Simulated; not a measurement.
# Collinear magnetic orders of EuZnGe

Does EuZnGe prefer parallel or opposed moments?

Main program and level: unnamed code; PBEsol with U = 6 eV on Eu f; plane-wave spin-polarised DFT, collinear, default PAW files, self-consistent single point.

## (1) Set-up

Symmetry: P-6m2, No. 187, hexagonal system. Conventional cell: a = 4.296 Å, b = 4.296 Å, c = 4.463 Å, α = 90.00°, β = 90.00°, γ = 120.00°. Eu has 6 Zn at 3.34 Å and 6 Ge at 3.34 Å nearest. Zn has 3 Ge at 2.48 Å and 6 Eu at 3.34 Å nearest. Nearest to Ge lie 3 Zn at 2.48 Å and 6 Eu at 3.34 Å. Farther neighbours are not listed.

Coordinates:

```cif
data_structure
_symmetry_space_group_name_H-M 'P-6m2'
_symmetry_Int_Tables_number 187
_cell_length_a 4.2956
_cell_length_b 4.2956
_cell_length_c 4.4634
_cell_angle_alpha 90.000
_cell_angle_beta 90.000
_cell_angle_gamma 120.000
_cell_volume 71.33
loop_
_atom_site_label
_atom_site_type_symbol
_atom_site_symmetry_multiplicity
_atom_site_Wyckoff_symbol
_atom_site_fract_x
_atom_site_fract_y
_atom_site_fract_z
_atom_site_occupancy
Eu1 Eu 1 a 0.00000 0.00000 0.00000 1
Zn1 Zn 1 d 0.33333 0.66667 0.50000 1
Ge1 Ge 1 f 0.66667 0.33333 0.50000 1
```

## (2) Run 1 (ferro +)

The first start has every moment pointing the same way.

File input.yaml:

```yaml
crystal:
  lattice:
    - [4.2956491117, 0.0, 0.0]
    - [-2.1478245558, 3.7201412564, 0.0]
    - [0.0, 0.0, 4.463422]
  atoms:
    - { symbol: Eu, position: [0.0, 0.0, 0.0], spin: 7.0 }
    - { symbol: Zn, position: [0.33333333, 0.66666667, 0.5] }
    - { symbol: Ge, position: [0.66666667, 0.33333333, 0.5] }
magnetization:
  spin_polarized: true
kpoints:
  mp_grid: { grid: [10, 10, 10] }
hamiltonian:
  xc: pbesol
  hubbard:
    sites: [{ species: Eu, l: f, u_eff: 6.0 }]
    projectors: ortho-atomic
scf:
  occupations: { method: fermi_dirac, width: 0.1 }
  lower_state_search: "off"
checkpoint:
  write: ground.run
  compress: false
  write_wavefunctions: false
  write_every: 100000
```

On the command line:

```bash
dft run input.yaml --threads 4 --pin off --max-ram 8192MiB --backend cpu --events-out ev --progress --plain --runs-dir out
```

Numbers of over 12 decimals in the logs are rounded to 6 here.

The program printed:

```text
Engine: dft, aarch64-unknown-linux-gnu
Pseudopotentials: kind: paw
Pseudopotential: Eu, paw, valence charge 17, recommended cutoff 420 eV (normal), Eu.paw
Pseudopotential: Zn, paw, valence charge 12, recommended cutoff 420 eV (normal), Zn.paw
Pseudopotential: Ge, paw, valence charge 14, recommended cutoff 420 eV (normal), Ge.paw
Functional definition: PBEsol
  exchange = pbesol_x
  correlation = pbesol_c
Crystal: 3 atoms, lattice volume = 71.327 Å³
Basis set: ecut = 420 eV, 1413 PW (Γ)
Bands: 30, of which v1, the nominal top of the filled ones, is band 22 counted from 1 (21 counted from 0)
Symmetry: 12 space group operations
Space group: P-6m2 (ITA 187), of the structure as read, at distance tolerance 4.1e-5 Å
Magnetic group: BNS 187.209 (UNI 1439), of the structure as read, at distance tolerance 4.1e-5 Å
k-points: 84 of 1000 (time reversal used)
Non-local potential: Eu, projectors of the file, l = 0: 3, l = 1: 2, l = 2: 2, l = 3: 3
Non-local potential: Zn, projectors of the file, l = 0: 2, l = 1: 2, l = 2: 3, l = 3: 1
Non-local potential: Ge, projectors of the file, l = 0: 2, l = 1: 2, l = 2: 3, l = 3: 1
PAW form: soft (Blöchl's): semilocal exchange-correlation on the pseudo side does not see the compensation charge
PAW frozen core: Eu, regenerated for the run's functional, and the local potential with it (the file was generated under x = pbe(κ = 0.804, μ = 0.219515), c = pbe(β = 0.066725))
PAW frozen core: Zn, regenerated for the run's functional, and the local potential with it (the file was generated under x = pbe(κ = 0.804, μ = 0.219515), c = pbe(β = 0.066725))
PAW frozen core: Ge, regenerated for the run's functional, and the local potential with it (the file was generated under x = pbe(κ = 0.804, μ = 0.219515), c = pbe(β = 0.066725))
PAW one-centre angular grid: Eu, 590 points (default); XC on 64 Gauss nodes
PAW one-centre angular grid: Zn, 590 points (default); XC on 64 Gauss nodes
PAW one-centre angular grid: Ge, 590 points (default); XC on 64 Gauss nodes
Initial density: superposition of atomic densities (chi_scale 0.1, normalization cell)
Starting moments: Σ|m| = 7 μB on 1 of 3 sites
Initial wavefunctions: pseudopotential atomic-orbital guess
Functional: x = pbesol(κ = 0.804, μ = 0.123457), c = pbesol(β = 0.046)
SCF iter   1: F=—  HF=-16198.874499 eV  |F-HF|=—  |Δ(HF+E_count)|=         —  Δρ=2.46e-1 (↑2.46e-1 ↓1.84e-1)  dr2=4.38e0  dr2_m=2.98e1  M=7.411 μB ∫|m|=7.533 μB  β_m=1.00  ethr=3.10e-3  ⟨swp⟩=5.8  Hψ=21018  notcnv=0
preconditioner: auto → Kerker (q_TF=auto, 2.508 Å⁻¹)  [metal: Δε(μ)=0.027 eV  Ē_g=15.008 eV  σ=0.100 eV  W_gap=0.07  n_scr=20 (ndim 8)  ℏωp=28.2 eV  f_vac=0.000  D(μ)=1.58/eV (n_scr^D=8)]
spin=Collinear: Kerker preconditioning applied to the charge; magnetization (m = ρ↑ − ρ↓) channel mixes plain (no charge-response kernel on spin).
SCF iter   2: F=—  HF=-16191.882814 eV  |F-HF|=—  |Δ(HF+E_count)|=    6.99e0  Δρ=4.59e-2 (↑4.59e-2 ↓1.98e-2)  dr2=1.18e0  dr2_m=5.82e-1  M=7.170 μB ∫|m|=7.334 μB  β_m=1.00  ethr=3.10e-3  ⟨swp⟩=3.3  Hψ=13859  notcnv=0  defer=291
SCF iter   3: F=—  HF=-16195.119059 eV  |F-HF|=—  |Δ(HF+E_count)|=    3.24e0  Δρ=1.22e-2 (↑1.22e-2 ↓7.70e-3)  dr2=3.56e-1  dr2_m=1.14e-2  M=7.135 μB ∫|m|=7.275 μB  β_m=1.00  ethr=2.75e-3  ⟨swp⟩=2.7  Hψ=10722  notcnv=0  defer=394
SCF iter   4: F=—  HF=-16196.555684 eV  |F-HF|=—  |Δ(HF+E_count)|=    1.44e0  Δρ=1.08e-2 (↑1.08e-2 ↓2.73e-3)  dr2=5.61e-2  dr2_m=1.77e-2  M=7.143 μB ∫|m|=7.266 μB  β_m=0.30  ethr=8.28e-4  ⟨swp⟩=3.7  Hψ=11124  notcnv=0  defer=396
SCF iter   5: F=—  HF=-16198.913262 eV  |F-HF|=—  |Δ(HF+E_count)|=    2.36e0  Δρ=7.19e-3 (↑7.19e-3 ↓5.63e-3)  dr2=9.64e-2  dr2_m=3.43e-3  M=7.168 μB ∫|m|=7.282 μB  β_m=1.00  ethr=1.30e-4  ⟨swp⟩=2.8  Hψ=11898  notcnv=0  defer=387
SCF iter   6: F=—  HF=-16199.593021 eV  |F-HF|=—  |Δ(HF+E_count)|=   6.80e-1  Δρ=2.56e-3 (↑2.35e-3 ↓2.56e-3)  dr2=1.63e-2  dr2_m=4.06e-4  M=7.166 μB ∫|m|=7.273 μB  β_m=1.00  ethr=1.30e-4  ⟨swp⟩=2.7  Hψ=9699  notcnv=0  defer=387
SCF iter   7: F=—  HF=-16199.939954 eV  |F-HF|=—  |Δ(HF+E_count)|=   3.47e-1  Δρ=1.13e-2 (↑1.13e-2 ↓7.13e-4)  dr2=7.16e-2  dr2_m=2.06e-2  M=7.142 μB ∫|m|=7.256 μB  β_m=0.30  ethr=3.78e-5  ⟨swp⟩=2.8  Hψ=11646  notcnv=0  defer=386
SCF iter   8: F=—  HF=-16200.039814 eV  |F-HF|=—  |Δ(HF+E_count)|=   9.99e-2  Δρ=1.08e-3 (↑1.08e-3 ↓9.77e-4)  dr2=3.57e-4  dr2_m=5.95e-4  M=7.165 μB ∫|m|=7.275 μB  β_m=1.00  ethr=3.78e-5  ⟨swp⟩=2.5  Hψ=9557  notcnv=0  defer=386
SCF iter   9: F=—  HF=-16200.107828 eV  |F-HF|=—  |Δ(HF+E_count)|=   6.80e-2  Δρ=8.90e-4 (↑8.90e-4 ↓4.94e-4)  dr2=3.92e-4  dr2_m=1.90e-4  M=7.168 μB ∫|m|=7.279 μB  β_m=0.30  ethr=8.30e-7  ⟨swp⟩=2.5  Hψ=10052  notcnv=0  defer=385
SCF iter  10: F=—  HF=-16200.137424 eV  |F-HF|=—  |Δ(HF+E_count)|=   2.96e-2  Δρ=5.94e-4 (↑4.90e-4 ↓5.94e-4)  dr2=5.46e-4  dr2_m=3.35e-5  M=7.171 μB ∫|m|=7.281 μB  β_m=1.00  ethr=8.30e-7  ⟨swp⟩=2.1  Hψ=8453  notcnv=0  defer=385
SCF iter  11: F=—  HF=-16200.152749 eV  |F-HF|=—  |Δ(HF+E_count)|=   1.53e-2  Δρ=4.38e-4 (↑4.38e-4 ↓1.77e-4)  dr2=4.44e-5  dr2_m=5.65e-5  M=7.170 μB ∫|m|=7.281 μB  β_m=1.00  ethr=8.30e-7  ⟨swp⟩=2.0  Hψ=8819  notcnv=0  defer=385
SCF iter  12: F=—  HF=-16200.160280 eV  |F-HF|=—  |Δ(HF+E_count)|=   7.53e-3  Δρ=1.88e-4 (↑1.88e-4 ↓5.94e-5)  dr2=2.48e-5  dr2_m=4.35e-6  M=7.170 μB ∫|m|=7.282 μB  β_m=0.30  ethr=1.03e-7  ⟨swp⟩=2.5  Hψ=9203  notcnv=0  defer=385
Mixer restart at iter 12: flushing history
spin-set hold released at iteration 12 (site moments contracting): the magnetisation degrees of freedom join the quasi-Newton model from the next iteration; the mixer history was flushed
SCF iter  13: F=—  HF=-16200.163513 eV  |F-HF|=—  |Δ(HF+E_count)|=   3.23e-3  Δρ=7.89e-5 (↑7.89e-5 ↓6.44e-5)  dr2=1.58e-6  dr2_m=2.95e-6  M=7.171 μB ∫|m|=7.282 μB  β_m=0.65  ethr=5.76e-8  ⟨swp⟩=2.1  Hψ=8265  notcnv=0  defer=385
SCF iter  14: F=—  HF=-16200.166910 eV  |F-HF|=—  |Δ(HF+E_count)|=   3.40e-3  Δρ=5.92e-4 (↑5.92e-4 ↓7.49e-5)  dr2=1.53e-4  dr2_m=7.14e-5  M=7.170 μB ∫|m|=7.281 μB  β_m=0.51  ethr=3.68e-9  ⟨swp⟩=3.8  Hψ=13581  notcnv=0  defer=385
SCF iter  15: F=—  HF=-16200.166827 eV  |F-HF|=—  |Δ(HF+E_count)|=   8.31e-5  Δρ=1.16e-4 (↑1.16e-4 ↓6.94e-5)  dr2=1.23e-6  dr2_m=5.57e-6  M=7.171 μB ∫|m|=7.281 μB  β_m=0.75  ethr=3.68e-9  ⟨swp⟩=3.0  Hψ=9995  notcnv=0  defer=385
SCF iter  16: F=—  HF=-16200.166830 eV  |F-HF|=—  |Δ(HF+E_count)|=   2.46e-6  Δρ=3.89e-5 (↑3.89e-5 ↓1.67e-5)  dr2=4.31e-7  dr2_m=4.69e-7  M=7.171 μB ∫|m|=7.282 μB  β_m=0.88  ethr=2.86e-9  ⟨swp⟩=2.4  Hψ=8745  notcnv=0  defer=385
SCF iter  17: F=—  HF=-16200.166830 eV  |F-HF|=—  |Δ(HF+E_count)|=   1.23e-7  Δρ=1.06e-5 (↑1.06e-5 ↓1.03e-5)  dr2=1.67e-7  dr2_m=2.70e-10  M=7.171 μB ∫|m|=7.282 μB  β_m=0.63  ethr=1.00e-9  ⟨swp⟩=2.0  Hψ=7501  notcnv=0  defer=385
SCF iter  18: F=-16200.166830 eV  HF=-16200.166830 eV  |F-HF|=5.84e-9  |Δ(HF+E_count)|=   1.04e-7  Δρ=1.91e-6 (↑1.30e-6 ↓1.91e-6)  dr2=1.49e-8  dr2_m=5.78e-10  M=7.171 μB ∫|m|=7.282 μB  ethr=2.33e-10  ⟨swp⟩=8.4  Hψ=20221  notcnv=0
SCF 1 converged in 18 iterations: F = -16200.166830 eV  dr2 = 1.49e-8
  greatest PAW one-centre occupation: 1.000 electrons in one spin orbital (limit 2), on the Eu atom at site 0 (counted from 0), in its partial waves of l = 0
SCF converged after 18 iterations
Magnetization: 7.1707 μB (25.0854 up, 17.9146 down)
Absolute magnetization: 7.2821 μB (∫|ρ↑−ρ↓|, with the PAW one-centre terms)
Spin contamination: 0.0359 ħ² per cell (⟨S²⟩ above its minimum at these occupations)
Per-site moments (μB) at R_I (Å): [(6.955811, 1.376255), (0.00691194, 1.023039), (-0.032923, 1.023039)]
Free energy (F): -16200.166830 eV
Harris-Foulkes:  -16200.166830 eV  (|F-HF|=5.84e-9)
Internal energy: -16200.127146 eV  (E = F + TS)
E sigma→0 (E₀):  -16200.146988 eV
Entropy (-TS):   -0.039684 eV (-13.228 meV/atom)
Fermi energy:    9.892497 eV
--- Per-component energies (eV) ---
  E_band       = -106.140984
  E_kinetic    = 592.809131
  E_local      = -5996.153505  (includes V_loc(G=0)·N_el)
  E_nonlocal   = 1513.727444
  E_hartree    = 2527.235341
  E_xc         = -386.461695
  E_vxc        = -319.406580  (∫ρ·V_xc dr)
  E_hubbard    = 0.181936  (on-site DFT+U / exact-exchange correction)
  E_vhub       = -20.495183  (the Hubbard potential's part of the band-sum identity)
  E_paw        = -10056.786624  (= ΣΔE_a)
  E_vpaw       = -931.092425  (= ΣTr[D̂ρ^β])
  E_aug_tail   = -0.000009  (compensation charges beyond the density's cutoff)
  E_ewald      = -4396.981287
  E_core_change = 2.302122  (= ΣΔE_core)
  E_smearing   = -0.039684  (= −TS)
  E_closure    = 0.000000  (closes the sum)
  Σ components = -16200.166830   (vs F -16200.166830, Δ=0.00e0)
Occupation matrices written to <dir>
```

The job ended after 15 s (4 threads of Arm Neoverse V2, shared host; peak memory 0.61 GiB; 58 s of CPU time).

The column dr2 measures how far the density is from self-consistency, as an energy; F and HF (Harris–Foulkes) agree once it is small.

Site moment by atom:

```
atom  site moment (μB)
 Eu1              6.96
 Zn2              0.01
 Ge3             -0.03
```

The run ends ferromagnetic, with moments up to 6.96 μB.

## (3) Run 2 (antiferro q=(0,1/2,0) +−)

Wavevectors q are in fractions of the reciprocal vectors of the first cell as typed.

Opposed moments come next; the k mesh has the same density, so that energies compare.

The cell is doubled to 6 atoms to hold this order.

input.yaml, the sections that differ from step 2:

```yaml
crystal:
  lattice:
    - [4.2956491117, 0.0, 0.0]
    - [-4.2956491116, 7.4402825128, 0.0]
    - [0.0, 0.0, 4.463422]
  atoms:
    - { symbol: Eu, position: [0.0, 0.0, 0.0], spin: 7.0 }
    - { symbol: Eu, position: [0.0, 0.5, 0.0], spin: -7.0 }
    - { symbol: Zn, position: [0.33333333, 0.333333335, 0.5] }
    - { symbol: Zn, position: [0.33333333, 0.833333335, 0.5] }
    - { symbol: Ge, position: [0.66666667, 0.166666665, 0.5] }
    - { symbol: Ge, position: [0.66666667, 0.666666665, 0.5] }
kpoints:
  mp_grid: { grid: [10, 5, 10] }
output:
  write_density: true
  write_potential: true
  elf: true
  volumetric_format: npy
# magnetization, hamiltonian, scf, checkpoint: as in step 2
```

The program printed:

```text
[...]
Crystal: 6 atoms, lattice volume = 142.655 Å³
Basis set: ecut = 420 eV, 2805 PW (Γ)
Bands: 60, of which v1, the nominal top of the filled ones, is band 43 counted from 1 (42 counted from 0)
Symmetry: 4 space group operations
[...]
k-points: 108 of 500 (time reversal used)
[...]
Starting moments: Σ|m| = 14 μB on 2 of 6 sites
Starting magnetic order: antiferromagnet; a translation exchanges its spin sublattices: spin-degenerate at every k-point
[...]
SCF iter   1: F=—  HF=-32397.830823 eV  |F-HF|=—  |Δ(HF+E_count)|=         —  Δρ=2.18e-1 (↑2.18e-1 ↓2.18e-1)  dr2=8.84e0  dr2_m=5.98e1  M=0.000 μB ∫|m|=14.935 μB  β_m=1.00  ethr=3.10e-3  ⟨swp⟩=5.8  Hψ=25346  notcnv=0  defer=129
[...]
SCF iter  18: F=-32400.313058 eV  HF=-32400.313058 eV  |F-HF|=1.49e-8  |Δ(HF+E_count)|=   2.25e-7  Δρ=1.67e-6 (↑1.67e-6 ↓1.67e-6)  dr2=3.25e-8  dr2_m=1.26e-9  M=0.000 μB ∫|m|=14.342 μB  ethr=1.16e-10  ⟨swp⟩=16.0  Hψ=33751  notcnv=0
SCF 1 converged in 18 iterations: F = -32400.313058 eV  dr2 = 3.25e-8
[...]
SCF converged after 18 iterations
Magnetization: 0.0000 μB (43.0000 up, 43.0000 down)
Absolute magnetization: 14.3470 μB (∫|ρ↑−ρ↓|, with the PAW one-centre terms)
[...]
Per-site moments (μB) at R_I (Å): [(6.945529, 1.376255), (-6.945529, 1.376255), (-0.00710328, 1.023039), (0.00710328, 1.023039), (-0.00685556, 1.023039), (0.00685556, 1.023039)]
Free energy (F): -32400.313058 eV
[...]
Internal energy: -32400.229996 eV  (E = F + TS)
E sigma→0 (E₀):  -32400.271527 eV
Entropy (-TS):   -0.083062 eV (-13.844 meV/atom)
Fermi energy:    9.921625 eV
[...]
--- Band table (eV; the first three rows and the last of 216) ---
  k-point 0 ↑: bands = [... 39 lower, 9.5047, 9.7489, 9.7690, 9.7839, 10.1323, 10.4136, 11.0433, 13.2678, ... 13 higher]
  k-point 1 ↑: bands = [... 39 lower, 9.1792, 9.4417, 9.8224, 9.8407, 10.2443, 10.9966, 11.2304, 12.3863, ... 13 higher]
  k-point 2 ↑: bands = [... 39 lower, 8.9705, 9.2897, 10.0079, 10.0415, 10.3572, 11.2269, 11.6486, 12.0575, ... 13 higher]
  k-point 107 ↓: bands = [... 39 lower, 8.3784, 8.3813, 8.4898, 8.5709, 9.8571, 10.0673, 13.2792, 13.6044, ... 13 higher]
Occupation matrices written to <dir>
```

It took 50 s on 4 threads; peak memory 1.5 GiB.

Site moment by atom:

```
atom  site moment (μB)
 Eu1              6.95
 Eu2             -6.95
 Zn3             -0.01
 Zn4              0.01
 Ge5             -0.01
 Ge6              0.01
```

The run ends antiferromagnetic, with moments up to 6.95 μB, 3.43 meV an atom above the first run in free energy.

(Continued in part 2 of 2.)

[Logs and program files are shortened in this print: banners, set-up blocks, solver, clock and traceback lines can be left out without a mark of their own.]

[Logs are printed without paths, hosts, clocks, repeated set-up lines and the standing remarks that a program may print on its own settings, such as how far it seeks lower states.]

[Hosts, paths, dates, database ids (printed as entryN), source tags and the programs' standing remarks are cut or masked in the printed files.]

[Where a cell is said to come from a database of computed structures, the database is the Materials Project.]
